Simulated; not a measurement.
# The substitutional impurity Cl_O in SiO2 (P3_221) at charge 0, part 3 of 3

Wanted: the geometry of Cl_O at charge 0 in SiO2 (P3_221), and the states that it brings. We take a cell of 72 host atoms with 1 O taken out and 1 Cl put in.

Plane-wave PAW DFT, PBEsol, HSE06 and PBE0; relaxation and single points of a defect supercell.

So far. Step 2 (Relaxing the atoms, PBEsol): Among the bonds that opened: Si11–Cl5 1.62 to 2.60 Å.

## Step 4: Single point on the relaxed structure

Level of this step: plane-wave PAW DFT, HSE06; single point of a supercell; PAW set soft_1.

This run also reports how far each state near the gap is spread, and the spin density at the nuclei.

The input, q0_M1.hyb/input.yaml:

```yaml
crystal:
  checkpoint: "../q0_M1.hrelax.run"
  host: checkpoint
basis:
  ecutwfc: 420
  xc_grid: 2
hamiltonian:
  xc: hse06
  pseudopotentials: { kind: paw, paw: { folder: soft_1 } }
kpoints:
  mp_grid: { grid: [1, 1, 1] }
magnetization:
  spin_polarized: true
  initial_magnetization: 1
  spin_locking: { lock_magnetization: hard }
scf:
  occupations: { method: fixed }
  max_iter: 100
output:
  forces: true
  charged_corrections:
    epsilon: [2.49, 2.49, 2.52]
    static_epsilon: [4.63, 4.63, 4.85]
    defect_position: [0.293754, 0.427321, 0.440657]
  eigenvalues: true
  eigenstates: { localisation: true }
  populations: true
  efg: {}
  write_density: true
  write_potential: true
  volumetric_format: npy
checkpoint:
  read: "../q0_M1.hrelax.run"
  write: "../q0_M1.hyb.run"
  compress: false
  write_wavefunctions: false
  write_every: 100000
```

Launch:

```bash
> dft run input.yaml --threads 8 --pin off --max-ram 18841MiB --backend cpu --events-out ev --progress --plain --runs-dir out
```

Numbers of over 12 decimals in the logs are rounded to 6 here.

What it wrote:

```text
[...]
Crystal: 72 atoms, lattice volume = 923.038 Å³
Basis set: ecut = 420 eV, 18049 PW (Γ), exchange–correlation on 144×144×150 points (8 copies of the dense FFT grid, shifted against one another)
Bands: 265, of which v1, the nominal top of the filled ones, is band 193 counted from 1 (192 counted from 0)
Symmetry: 1 space group operations
[...]
k-points: 1
[...]
Stability of the state it starts from, as read at its close in the collinear treatment: not read, because the functional holds exact exchange (a hybrid, or Hartree-Fock), whose exchange loop this test does not read (fock_operator); its run was given moments
[...]
Frozen-core exchange: fock
[...]
atom  36  O  V_zz =    +9.328579   η = 0.2155   by run symmetry: allowed
[...]
--- Band table (eV) ---
[...]
--- Löwdin populations: 72 sites ---
  site symbol       q [e]    m [muB]
     0     Si      2.1988     0.0005
     1     Si      2.2021     0.0002
  [... 1 atom left out ...]
     3      O      6.7720     0.0016
     4     Cl      7.1246     0.0841
  [... 1 atom left out ...]
     6      O      6.7776     0.0311
  [... 3 atoms left out ...]
    10     Si      2.6922     0.6818
  [... 3 atoms left out ...]
    14      O      6.7683     0.0895
  [... 1 atom left out ...]
    16      O      6.7886     0.0169
  [... 3 atoms left out ...]
    20     Si      2.3469    -0.0016
  [... 3 atoms left out ...]
    24      O      6.7762     0.0000
  [... 1 atom left out ...]
    26      O      6.7867     0.0007
  [... 8 atoms left out ...]
    35      O      6.7883     0.0012
  [... 36 atoms left out ...]
  spilling = 0.013876 (of n_electrons = 385.000000)
[key lines of the parts left out:]
Magnetization: 1.0000 μB (193.0000 up, 192.0000 down)
Free energy (F): -43095.247261 eV
Fermi energy:    5.235904 (↑ 5.235904, ↓ 1.301951) eV
```

Elapsed: 92 s, on 8 threads of Arm Neoverse V1, shared host; peak memory 2.5 GiB.

States next to the filling edge at the first k-point, on the run's own zero (eigenstates.tsv). The participation number counts the atoms that a state is spread over, of 72; bands count from 0.

```
spin  band  energy (eV)  occupation  participation  largest share on  share
down   186        1.003        1.00           29.0               O42   0.07
down   187        1.034        1.00           21.0               Cl5   0.12
down   188        1.069        1.00           24.6               O54   0.08
down   189        1.127        1.00           29.2               O17   0.09
down   190        1.175        1.00           24.7               Cl5   0.10
down   191        1.302        1.00           10.5               Cl5   0.24
down   192        8.123        0.00            5.6              Si11   0.39
down   193        9.233        0.00           35.5              Si11   0.12
down   194       10.669        0.00           14.6              Si21   0.18
down   195       10.865        0.00           52.0               Cl5   0.05
down   196       11.086        0.00           50.1               O44   0.04
  up   187        1.020        1.00           29.3               Cl5   0.07
  up   188        1.058        1.00           27.9               O54   0.07
  up   189        1.113        1.00           30.4               O17   0.09
  up   190        1.151        1.00           28.5               O31   0.06
  up   191        1.243        1.00           17.9               Cl5   0.15
  up   192        5.236        1.00            3.2              Si11   0.51
  up   193        9.031        0.00           67.0               O62   0.02
  up   194       10.531        0.00           13.1              Si21   0.17
  up   195       10.766        0.00           38.4              Si11   0.07
  up   196       11.043        0.00           52.8               O44   0.04
  up   197       11.212        0.00           48.4               O25   0.05
```

Under HSE06 at the zone centre alone, the highest filled state is spin up, spread over 3 of 72 atoms, and the lowest empty one, 2.89 eV above it, is spin down, spread over 6 of 72 atoms.

Löwdin populations of the atoms near the centre, and their excess over far atoms of the same element, which can also hold differences between inequivalent host sites (the log counts sites from 0):

```
atom  distance from the centre (Å)  electrons  excess
 Cl5                          1.15      7.125       -
Si11                          1.81      2.692   0.489
Si21                          1.95      2.347   0.144
  O4                          2.62      6.772  -0.016
 O17                          2.64      6.789   0.000
 O25                          2.64      6.776  -0.012
  O7                          2.74      6.778  -0.011
 O15                          3.05      6.768  -0.020
```

The largest moments in the atoms' spheres: Si11 0.10, O15 0.08, Cl5 0.08, O7 0.03, O17 0.02, Si3 0.00 μB.

Isotropic hyperfine couplings from the contact spin densities (Fermi contact term with core polarisation, no dipolar part), the largest:

```
atom  isotope  distance from the centre (Å)  contact spin density (e/Å³)  A (MHz)
Si11     29Si                          1.81                         9.67  -1273.0
 Cl5     35Cl                          1.15                         1.44     93.8
  O7      17O                          2.74                         1.02    -92.0
 O15      17O                          3.05                        0.702    -63.1
 O17      17O                          2.64                        0.537    -48.3
 Si3     29Si                          4.13                        0.255    -33.5
Si46     29Si                          4.20                        0.153    -20.2
 O53      17O                          3.47                       0.0966     -8.7
Si10     29Si                          3.68                      -0.0460      6.1
 O51      17O                          5.15                       0.0498     -4.5
```

Spin density in the bc plane at fractional x = 0.294, through the centre, with atoms of Si and O within 0.45 Å of it.

Values in e/Å³, 13 rows by 16 columns, each cell a mean:
```
0.00 0.00 0.00 0.00 0.00 0.00 0.00 0.00 0.00 0.00 0.00 0.00 0.00 0.00 0.00 0.00
0.00 0.00 0.00 0.00 0.00 0.00 0.00 0.00 0.00 0.00 0.00 0.00 0.00 0.00 0.00 0.00
0.00 0.00 0.00 0.00 0.00 0.00 0.00 0.00 0.00 0.00 0.00 0.00 0.00 0.00 0.00 0.00
0.00 0.00 0.00 0.00 0.00 0.00 0.00 0.00 0.00 0.00 0.00 0.00 0.00 0.00 0.00 0.00
0.00 0.00 0.00 0.00 0.00 0.01 0.01 0.00 0.00 0.00 0.00 0.00 0.00 0.00 0.00 0.00
0.00 0.00 0.00 0.00 0.01 0.08 0.06 0.01 0.00 0.00 0.00 0.00 0.00 0.00 0.00 0.00
0.00 0.00 0.00 0.00 0.04 0.17 0.08 0.01 0.00 0.00 0.00 0.00 0.00 0.00 0.00 0.00
0.00 0.00 0.00 0.00 0.02 0.04 0.00 0.00 0.00 0.00 0.00 0.00 0.00 0.00 0.00 0.00
0.00 0.00 0.00 0.00 0.00 0.00 0.00 0.01 0.00 0.00 0.00 0.00 0.00 0.00 0.00 0.00
0.00 0.00 0.00 0.00 0.00 0.00 0.00 0.00 0.00 0.00 0.00 0.00 0.00 0.00 0.00 0.00
0.00 0.00 0.00 0.00 0.00 0.00 0.00 0.00 0.00 0.00 0.00 0.00 0.00 0.00 0.00 0.00
0.00 0.00 0.00 0.00 0.00 0.00 0.00 0.00 0.00 0.00 0.00 0.00 0.00 0.00 0.00 0.00
0.00 0.00 0.00 0.00 0.00 0.00 0.00 0.00 0.00 0.00 0.00 0.00 0.00 0.00 0.00 0.00
```
Columns run along b (9.9 Å), rows up along c (10.9 Å). Atoms in or near the plane, at fractional coordinates: Si at (0.27, 0.00), Si at (0.24, 0.52), O at (0.43, 0.94), Si at (0.78, 0.99), O at (0.92, 0.44), O at (0.61, 0.19), Si at (0.76, 0.50), O at (0.94, 0.94).

Valence density in the bc plane at fractional x = 0.294, through the centre, with atoms of Si and O within 0.45 Å of it. It is the smooth field of the valence electrons, not physical close to the nuclei.

Ten steps, logarithmic in the rise over the least value, from '0' (0.0 e/Å³) to '9' (7.1 e/Å³), each cell a mean:
```
5212344324689852123333246898
6323555434699853235554346999
5334665423467653346653235777
3334444211234432345542112344
4443221100012344432211000123
6653210000012466531100000024
6653100000002466531000000024
4542110000001345421000000013
2221112211000122211111110001
0001133332100000001233321000
0001234433210000002344322211
2101233333321100012333234554
4212333333332211112332357887
5323443322334432234443357998
4334443212344543334432235776
3333321101234544333321112344
4543210000123443332210000123
5664200000011235654200000023
5664200000001247886310000013
3442100000000147996310000002
1111111211000135765211110000
0000123332100012332122221000
0000123332222110011233322211
2100133323455421001233234554
```
Columns run along b (9.9 Å), rows up along c (10.9 Å). Atoms in or near the plane, at fractional coordinates: Si at (0.27, 0.00), Si at (0.24, 0.52), O at (0.43, 0.94), Si at (0.78, 0.99), O at (0.92, 0.44), O at (0.61, 0.19), Si at (0.76, 0.50), O at (0.94, 0.94).

Electrostatic potential energy in the bc plane at fractional x = 0.294, through the centre, with atoms of Si and O within 0.45 Å of it. With pseudopotentials it is smooth inside the atoms' cores, unlike the true potential.

Ten even steps from '_' (-32 eV) to '@' (10 eV), each cell a mean:
```
%%@@@@@@%%##::__....--____::%%@@@@@@%%##::..::__--..__::
++%%%%%%%%##**====**==______**%%%%%%%%##**--::====______
----++##**++##%%%%%%%%++--------++##****##%%##%%%%==::--
____..++%%%%@@@@@@@@@@%%##--____::**%%%%@@@@@@@@@@@@##==
..__::**%%@@@@@@@@@@@@%%##==..__--##%%@@@@@@@@@@@@@@%%++
++--**%%@@@@@@@@@@@@@@@@%%##====**%%@@@@@@@@@@@@@@@@%%##
**==##@@@@@@@@@@@@@@@@@@@@%%++==##@@@@@@@@@@@@@@@@@@@@@@
@@%%@@@@@@@@@@@@@@@@@@@@@@@@%%%%@@@@@@@@@@@@@@@@@@@@@@@@
@@@@@@@@@@@@@@@@@@@@@@@@@@@@@@@@@@@@@@@@@@@@@@@@@@@@@@@@
@@@@@@@@@@%%##****%%@@@@@@@@@@@@@@@@@@%%%%####%%%%@@@@@@
@@@@@@@@%%##--....==%%@@@@@@@@@@@@@@@@##==....--##%%@@@@
@@@@@@@@%%**..____::##@@@@@@@@@@@@@@%%**......__++####@@
@@@@@@@@%%##==..::++%%@@@@@@@@@@@@@@%%**::____..::__..==
####%%%%%%%%%%####%%%%%%%%%%%%%%@@@@%%%%**++++**::____..
----++##%%@@@@@@@@@@@@%%####******##%%%%%%%%%%@@##--::--
____::##%%@@@@@@@@@@@@%%##**--..::++%%@@@@@@@@@@@@%%##--
....==##@@@@@@@@@@@@@@@@%%**..____==##@@@@@@@@@@@@@@##==
++==**%%@@@@@@@@@@@@@@@@%%##++----++%%@@@@@@@@@@@@@@%%##
##++**@@@@@@@@@@@@@@@@@@@@%%%%--__..**@@@@@@@@@@@@@@@@@@
@@@@@@@@@@@@@@@@@@@@@@@@@@@@%%--____++@@@@@@@@@@@@@@@@@@
@@@@@@@@@@@@@@@@@@@@@@@@@@@@@@##==++%%@@@@@@@@@@@@@@@@@@
@@@@@@@@@@@@%%######%%@@@@@@@@@@@@@@@@@@%%%%##%%%%@@@@@@
@@@@@@@@@@##==....::**%%@@@@@@@@@@@@@@%%**--::==##%%@@@@
@@@@@@@@%%**....--__==**##%%@@@@@@@@%%##::..::__==##%%@@
```
Columns run along b (9.9 Å; values clipped at the 3rd and 97th percentile), rows up along c (10.9 Å). Atoms in or near the plane, at fractional coordinates: Si at (0.27, 0.00), Si at (0.24, 0.52), O at (0.43, 0.94), Si at (0.78, 0.99), O at (0.92, 0.44), O at (0.61, 0.19), Si at (0.76, 0.50), O at (0.94, 0.94).

## Step 5: Single point

The energy is taken again at one point at (¼, ¼, ¼), on the same structure.

The sampling is now one point at (¼, ¼, ¼).

q0_M1.hybq/input.yaml, as its differences from q0_M1.hyb/input.yaml of step 4:

```diff
@@ -10,3 +10,3 @@
 kpoints:
-  mp_grid: { grid: [1, 1, 1] }
+  mp_grid: { grid: [1, 1, 1], shift: [0.25, 0.25, 0.25] }
 magnetization:
@@ -25,11 +25,5 @@
   eigenvalues: true
-  eigenstates: { localisation: true }
-  populations: true
-  efg: {}
-  write_density: true
-  write_potential: true
-  volumetric_format: npy
 checkpoint:
   read: "../q0_M1.hrelax.run"
-  write: "../q0_M1.hyb.run"
+  write: "../q0_M1.hybq.run"
   compress: false
```

What it wrote:

```text
[...]
Warning: kpoints.mp_grid.shift: disabling space-group detection — at a shift other than 0 and half a step a hybrid functional's run that is held to the crystal's symmetry can end above its lowest state, and by default nothing tells of it, so the full k-mesh [...]
[...]
Crystal: 72 atoms, lattice volume = 923.038 Å³
Basis set: ecut = 420 eV, 18049 PW (Γ), exchange–correlation on 144×144×150 points (8 copies of the dense FFT grid, shifted against one another)
Bands: 265, of which v1, the nominal top of the filled ones, is band 193 counted from 1 (192 counted from 0)
Symmetry: 1 space group operations
k-points: 1
[...]
Frozen-core exchange: fock
[...]
SCF iter   5: F=-43095.275909 eV  HF=-43095.275916 eV  |F-HF|=7.09e-6  |Δ(HF+E_count)|=   9.12e-5  Δρ=3.98e-5 (↑3.98e-5 ↓3.79e-5)  dr2=1.66e-5  dr2_m=1.57e-6  M=1.000 μB ∫|m|=1.060 μB  ethr=4.43e-9  ⟨swp⟩=9.0  Hψ=2805  notcnv=0
[...]
Fermi energy:    5.271301 (↑ 5.271301, ↓ 1.273064) eV
[...]
--- Forces (eV/Å), atoms counted from 1 ---
  atom   1  Si     0.00887115     0.01212550     0.00682758
  atom   2  Si    -0.00263397    -0.00453197     0.01236842
  [... 1 atom left out ...]
  atom   4  O      0.01415599    -0.02040480    -0.00414826
  atom   5  Cl     0.00833874     0.00438317    -0.00924267
  [... 1 atom left out ...]
  atom   7  O     -0.00765816    -0.01159476    -0.01751437
  [... 3 atoms left out ...]
  atom  11  Si     0.00328889     0.02290749    -0.01227422
  [... 3 atoms left out ...]
  atom  15  O     -0.00829008    -0.00847802     0.02957797
  [... 1 atom left out ...]
  atom  17  O      0.00726029     0.00799391     0.00861935
  [... 3 atoms left out ...]
  atom  21  Si     0.02336559     0.00476440    -0.01047613
  [... 3 atoms left out ...]
  atom  25  O      0.01189378    -0.00202569     0.00114521
  [... 1 atom left out ...]
  atom  27  O     -0.01090567     0.00714913     0.01912175
  [... 8 atoms left out ...]
  atom  36  O     -0.00683952    -0.00272023     0.00097703
  [... 36 atoms left out ...]
  max |Σ_I F_I| component: 2.80e-4 eV/Å
--- Band table (eV) ---
[...]
[key lines of the parts left out:]
Magnetization: 1.0000 μB (193.0000 up, 192.0000 down)
Free energy (F): -43095.275211 eV
```

It took 6.1 min on 8 threads; peak memory 4.3 GiB.

Under HSE06 at one point at (¼, ¼, ¼) the largest force component on this structure is 0.03 eV/Å. Filled and empty levels lie 3.03 eV apart.

The largest moments in the atoms' spheres: Si11 0.11, O15 0.08, Cl5 0.08, O7 0.03, O17 0.02, O53 0.00 μB.

## Step 6: Single point, PBE0

PBE0 on the same structure is run to see how far the result rests on the functional; the sampling changes too, to the zone centre alone, so differences hold both changes.

The sampling is now the zone centre alone.

q0_M1.hyb2/input.yaml, as its differences from q0_M1.hybq/input.yaml of step 5:

```diff
@@ -7,6 +7,6 @@
 hamiltonian:
-  xc: hse06
+  xc: pbe0
   pseudopotentials: { kind: paw, paw: { folder: soft_1 } }
 kpoints:
-  mp_grid: { grid: [1, 1, 1], shift: [0.25, 0.25, 0.25] }
+  mp_grid: { grid: [1, 1, 1] }
 magnetization:
@@ -27,3 +27,3 @@
   read: "../q0_M1.hrelax.run"
-  write: "../q0_M1.hybq.run"
+  write: "../q0_M1.hyb2.run"
   compress: false
```

What it wrote:

```text
[...]
Warning: checkpoint.read: hamiltonian.xc differs: saved hse06, current pbe0; the SCF iterates under this deck's functional from the saved state
Warning: checkpoint.read: where the exact-exchange loop starts from the saved orbitals it accepts no state on its first cycle, because this run solves another Hamiltonian than the state is shown to have been converged in: a small first step does not show that [...]
[...]
Crystal: 72 atoms, lattice volume = 923.038 Å³
Basis set: ecut = 420 eV, 18049 PW (Γ), exchange–correlation on 144×144×150 points (8 copies of the dense FFT grid, shifted against one another)
Bands: 265, of which v1, the nominal top of the filled ones, is band 193 counted from 1 (192 counted from 0)
Symmetry: 1 space group operations
[...]
k-points: 1
[...]
Frozen-core exchange: fock
[...]
Fermi energy:    4.836996 (↑ 4.836996, ↓ 0.897445) eV
[...]
--- Forces (eV/Å), atoms counted from 1 ---
  atom   1  Si     0.00497019     0.00454550     0.00280620
  atom   2  Si    -0.00455779    -0.00358608     0.01040086
  [... 1 atom left out ...]
  atom   4  O      0.01763740    -0.00184994     0.00932222
  atom   5  Cl     0.00008155    -0.00331779    -0.00250544
  [... 1 atom left out ...]
  atom   7  O     -0.00774735     0.01693787     0.00352570
  [... 3 atoms left out ...]
  atom  11  Si     0.01776896    -0.01207030    -0.00027219
  [... 3 atoms left out ...]
  atom  15  O      0.00050737    -0.00034579     0.00303423
  [... 1 atom left out ...]
  atom  17  O     -0.01605395     0.01753002    -0.01283111
  [... 3 atoms left out ...]
  atom  21  Si     0.00587193     0.00111352    -0.01666054
  [... 3 atoms left out ...]
  atom  25  O      0.02522928     0.00367096     0.00982905
  [... 1 atom left out ...]
  atom  27  O      0.01187359     0.00615267     0.02055201
  [... 8 atoms left out ...]
  atom  36  O      0.00680397    -0.00081032     0.00063740
  [... 36 atoms left out ...]
  max |Σ_I F_I| component: 2.31e-4 eV/Å
--- Band table (eV) ---
[...]
[key lines of the parts left out:]
Magnetization: 1.0000 μB (193.0000 up, 192.0000 down)
Free energy (F): -43103.820995 eV
```

It took 1.9 min on 8 threads; peak memory 2.5 GiB.

Under PBE0 at the zone centre alone the largest force component on this structure is 0.03 eV/Å. Filled and empty levels lie 3.66 eV apart, against 2.89 eV under HSE06 at the same k-points.

The largest moments in the atoms' spheres: Si11 0.10, O15 0.08, Cl5 0.08, O7 0.03, O17 0.02, Si3 0.00 μB.

## Step 7: Summary of results

```
charge                                                                 : 0
total moment                                                           : 1.00 μB, locked in the input
energy gained in the first finished relaxation of this state as set up : 12.40 eV, from the randomly displaced start
largest displacement from the ideal sites (HSE06)                      : 1.16 Å, counted against the far atoms
neighbours of Cl5 (HSE06)                                              : Si 2.04, Si 2.63, O 2.73, O 2.81, O 2.90, O 2.95, O 2.98 Å
move of Cl5 off its site                                               : 1.16 Å
highest filled state at the first k-point                              : spin up, spread over 3 of 72 atoms
lowest empty state at the first k-point                                : 2.89 eV above it, spin down, spread over 6 of 72 atoms
largest moment in an atom's sphere                                     : 0.10 μB on Si11, 1.8 Å from the centre
largest contact hyperfine coupling                                     : -1273 MHz (29Si, Si11)
largest moment in an atom's sphere                                     : 0.11 μB on Si11, 1.8 Å from the centre
largest moment in an atom's sphere                                     : 0.10 μB on Si11, 1.8 Å from the centre
```

In words: At charge 0 the cell relaxes by 12.40 eV from its start (a figure that depends in part on that start) in its first finished relaxation; after the last one (HSE06) atoms stand up to 1.16 Å from the ideal sites; at the first k-point the highest filled state is spread over 3 of 72 atoms and the lowest empty one lies 2.89 eV above it. The energy fell by 12.405 eV from the randomly displaced start; against the sites as typed, Cl5 ends farthest off, by 1.12 Å, once the mean shift is taken out. Cl5 ends 1.12 Å from where it was put, so the defect's name tells the start alone. Under HSE06, from the first step to the last the energy fell by 0.201 eV, and the largest move was 0.10 Å (Cl5). What this leaves open: sampling at the zone centre alone can move energies of charged and open-shell states by tenths of an eV or more in cells of this size; the structures are those of HSE06.

[Logs are printed without paths, hosts, clocks, repeated set-up lines and the standing remarks that a program may print on its own settings, such as how far it seeks lower states.]

[Hosts, paths, dates, database ids (printed as entryN), source tags and the programs' standing remarks are cut or masked in the printed files.]

[A defect's name tells the site on which it was built; relaxed atoms can leave that site.]

[For some hosts the program warned that the k-mesh of the response run may be too coarse for force constants and the static dielectric constant; such warnings are not shown here.]
